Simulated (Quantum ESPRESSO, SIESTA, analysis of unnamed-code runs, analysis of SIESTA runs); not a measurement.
# As_i (6-fold void) in BAs (F-43m): levels and formation energies (SIESTA), part 2 of 2

Question: at which Fermi levels does As_i (6-fold void) in BAs (F-43m) change its charge? Model: a cell of 54 host atoms with 1 As put in.

SIESTA 5.4.2; SIESTA numerical-orbital DFT, PBEsol, DZP basis, PseudoDojo 0.4.1 potentials converted to PSML; charged supercells in a uniform background, point-charge correction with alignment at far sites.

So far. Step 2 (Band edges): The gap at this level is 1.38 eV.

**3. Relaxing each charge state (continued)**

The states that were run, at 2×2×2 shifted by half a step, on 1 MPI rank of Arm Neoverse V2, shared host:

```csv
charge,moment (μB),outcome,structures computed,largest displacement of a host atom from its site (Å),lowest empty less highest filled level (eV)
−1,0,converged,28,0.45,-0.24
−2,1,converged,22,0.47,-0.44
−1,2,converged,31,0.44,-0.54
−3,0,converged,59,0.51,-0.03
0,1,converged,22,0.43,-0.26
0,3,converged,16,0.40,-0.67
+1,0,converged,20,0.41,0.69
+1,2,converged,16,0.36,-0.52
+1,4,converged,14,0.42,-1.92
```

At charge −1 (moment 0 μB), −2, −1 (moment 2 μB), −3, 0 (moment 1 μB), 0 (moment 3 μB), +1 (moment 2 μB) and +1 (moment 4 μB) filled and empty levels, counted over both spins and all k-points, touch or overlap: the last carrier shares a level or a band, or the held moment keeps an electron of one spin above an empty level of the other.

Against the host's sites the lattice moves most at charge −3 (0.51 Å); the smallest move among the states is 0.36 Å.

**4. Corrections and levels**

A charged cell interacts with its images and the background. The point-charge term, screened by the static dielectric constant, takes that out, and the potential far from the defect is aligned with the host's. Chemical potentials: As (grey arsenic (A7)) and B (alpha-rhombohedral (B12)), run alike.

By state, in eV; the first energy still holds the atoms taken out or put in:

```csv
charge,moment (μB),"energy over the host, electrons at the valence top",point-charge term,potential shift at far sites,its spread,correction
−3,0,-2867.89,2.029,0.051,0.081,1.876
−2,1,-2869.40,0.902,-0.021,0.079,0.944
−1,0,-2870.86,0.226,-0.080,0.081,0.306
−1,2,-2870.55,0.226,-0.077,0.081,0.303
0,1,-2871.93,0.000,-,-,0.000
0,3,-2870.98,0.000,-,-,0.000
+1,0,-2872.90,0.226,-0.153,0.118,0.072
+1,2,-2872.26,0.226,-0.123,0.071,0.103
+1,4,-2870.49,0.226,-0.166,0.068,0.060
```

Potentials at atomic sites for charge −3, some of the atoms; distances and the model charge refer to the site on which the defect was built:

```csv
atom,distance from that site (Å),potential less the host's (eV),point-charge model (eV)
B33,1.978,-0.028,0.849
As14,2.501,0.183,0.426
As26,3.154,-0.125,0.114
As52,3.915,-0.020,-0.080
B43,4.611,-0.192,-0.182
B45,4.617,-0.150,-0.182
As24,4.646,-0.214,-0.185
As44,4.673,-0.117,-0.176
B53,5.204,-0.040,-0.186
As54,5.214,-0.255,-0.187
B5,5.740,-0.131,-0.253
```

Over the charge states the far sites scatter by a standard deviation of up to 0.12 eV about the model, a measure of how poorly the alignment is known.

Limit set by the element alone; other compounds of these elements are not counted. Chemical potentials from the elements' reference states: As 0.00 eV, B -0.16 eV. Formation energies (As-rich), with the Fermi level at the valence top and at the conduction bottom (gap 1.38 eV):

```csv
charge,at valence top (eV),at conduction bottom (eV),correction included (eV)
+1,8.96,10.34,0.07
0,9.86,9.86,0.00
−1,11.23,9.85,0.31
−2,13.33,10.57,0.94
−3,15.77,11.63,1.88
```

| Fermi level (eV) | lowest formation energy (eV) |
| --- | --- |
| 0.00 | 8.96 |
| 0.13 | 9.08 |
| 0.25 | 9.21 |
| 0.38 | 9.33 |
| 0.50 | 9.46 |
| 0.63 | 9.59 |
| 0.75 | 9.71 |
| 0.88 | 9.84 |
| 1.00 | 9.86 |
| 1.13 | 9.86 |
| 1.25 | 9.86 |
| 1.38 | 9.85 |

Limit set by the element alone; other compounds of these elements are not counted. Chemical potentials from the elements' reference states: B 0.00 eV, As -0.16 eV. Formation energies (B-rich), with the Fermi level at the valence top and at the conduction bottom (gap 1.38 eV):

```csv
charge,at valence top (eV),at conduction bottom (eV),correction included (eV)
+1,9.12,10.50,0.07
0,10.02,10.02,0.00
−1,11.39,10.01,0.31
−2,13.49,10.73,0.94
−3,15.93,11.79,1.88
```

Fermi level (eV), lowest formation energy (eV) and a bar from the least value:
```
     0.00       9.12 
     0.13       9.24 ####
     0.25       9.37 ########
     0.38       9.49 #############
     0.50       9.62 #################
     0.63       9.74 #####################
     0.75       9.87 #########################
     0.88      10.00 #############################
     1.00      10.02 ##############################
     1.13      10.02 ##############################
     1.25      10.02 ##############################
     1.38      10.01 ##############################
```

So at this level: (+1/0) at 0.90 eV (0.97 without the correction), (0/−1) at 1.37 eV (1.07 without the correction), (−1/−2) at 2.10 eV (1.46 without the correction) and (−2/−3) at 2.44 eV (1.51 without the correction), in a gap of 1.38 eV. (−1/−2) and (−2/−3) lie outside the gap, so the charge beyond is not the lowest at any Fermi level in the gap, within the error of the correction.

Charge transition levels, in eV, zero at the valence-band top of the host:

```csv
,conduction bottom,valence top
As_i (6-fold void),1.38,0.00
```

```csv
,level,energy (eV)
As_i (6-fold void),(+1/0),0.90
As_i (6-fold void),(0/−1),1.37
```

**5. Outcome**

```json
{
  "gap of the host (SIESTA, PBEsol)": "1.38 eV",
  "level (plus 1/0), SIESTA, PBEsol, DZP, 2×2×2": "0.90 eV above the valence top",
  "level (0/minus 1), SIESTA, PBEsol, DZP, 2×2×2": "1.37 eV above the valence top"
}
```

**Reading.** At the level trusted most (SIESTA, PBEsol, DZP, 2×2×2) the charge changes at 0.90 eV (+1/0) and 1.37 eV (0/−1) above the valence top, in a gap of 1.38 eV. (0/−1) lies within 0.15 eV of a band edge, so whether the charge beyond is stable at all is within the error of the correction. Of the charges placed (−3, −2, −1, 0 and +1), the lowest changes at 0.90 eV (+1/0) above the valence top, in a gap of 1.38 eV. (−1/−2) and (−2/−3) reach a band edge before or after the correction; the carrier may then sit in a band, where the point-charge correction doesn't apply and the value depends on how these k-points fill the band, which is not corrected here. Only the charges −3, −2, −1, 0 and +1 were placed; others may be stable too. Keep in mind: PBEsol makes the gap too small and tends to spread out bound carriers.

Computed beside measured:

| quantity | measured | PBEsol PseudoDojo, SIESTA |
| --- | --- | --- |
| band gap (gap on the k-mesh) (eV) | 1.82 | 1.38 (-0.44 eV) |

Measured values from arxiv:1911.11281 (2019).

How well it matches: The band gap is off by -0.44 eV. Local and semilocal functionals usually give gaps below the measured ones. The computed gap is read on a k-mesh, which can miss the band edges. An optical gap can lie under the band gap by the exciton's binding. Zero-point and thermal motion shift the measured gap.

[Logs are printed without paths, hosts, clocks, repeated set-up lines and the standing remarks that a program may print on its own settings, such as how far it seeks lower states.]

[Hosts, paths, dates, database ids (printed as entryN), source tags and the programs' standing remarks are cut or masked in the printed files.]

[For some hosts the program warned that the k-mesh of the response run may be too coarse for force constants and the static dielectric constant; such warnings are not shown here.]

[Charge tables in the logs are Mulliken or Hirshfeld populations, whose sizes and signs can differ; where basis functions stand at a vacancy, SIESTA counts their charge against the missing atom's valence.]

[In relaxation paths of CP2K, step 0 can be the structure after the first move, since the trajectory file begins there, and the last row can be the final structure solved once more.]

[This study's Quantum ESPRESSO runs used version 7.5.]
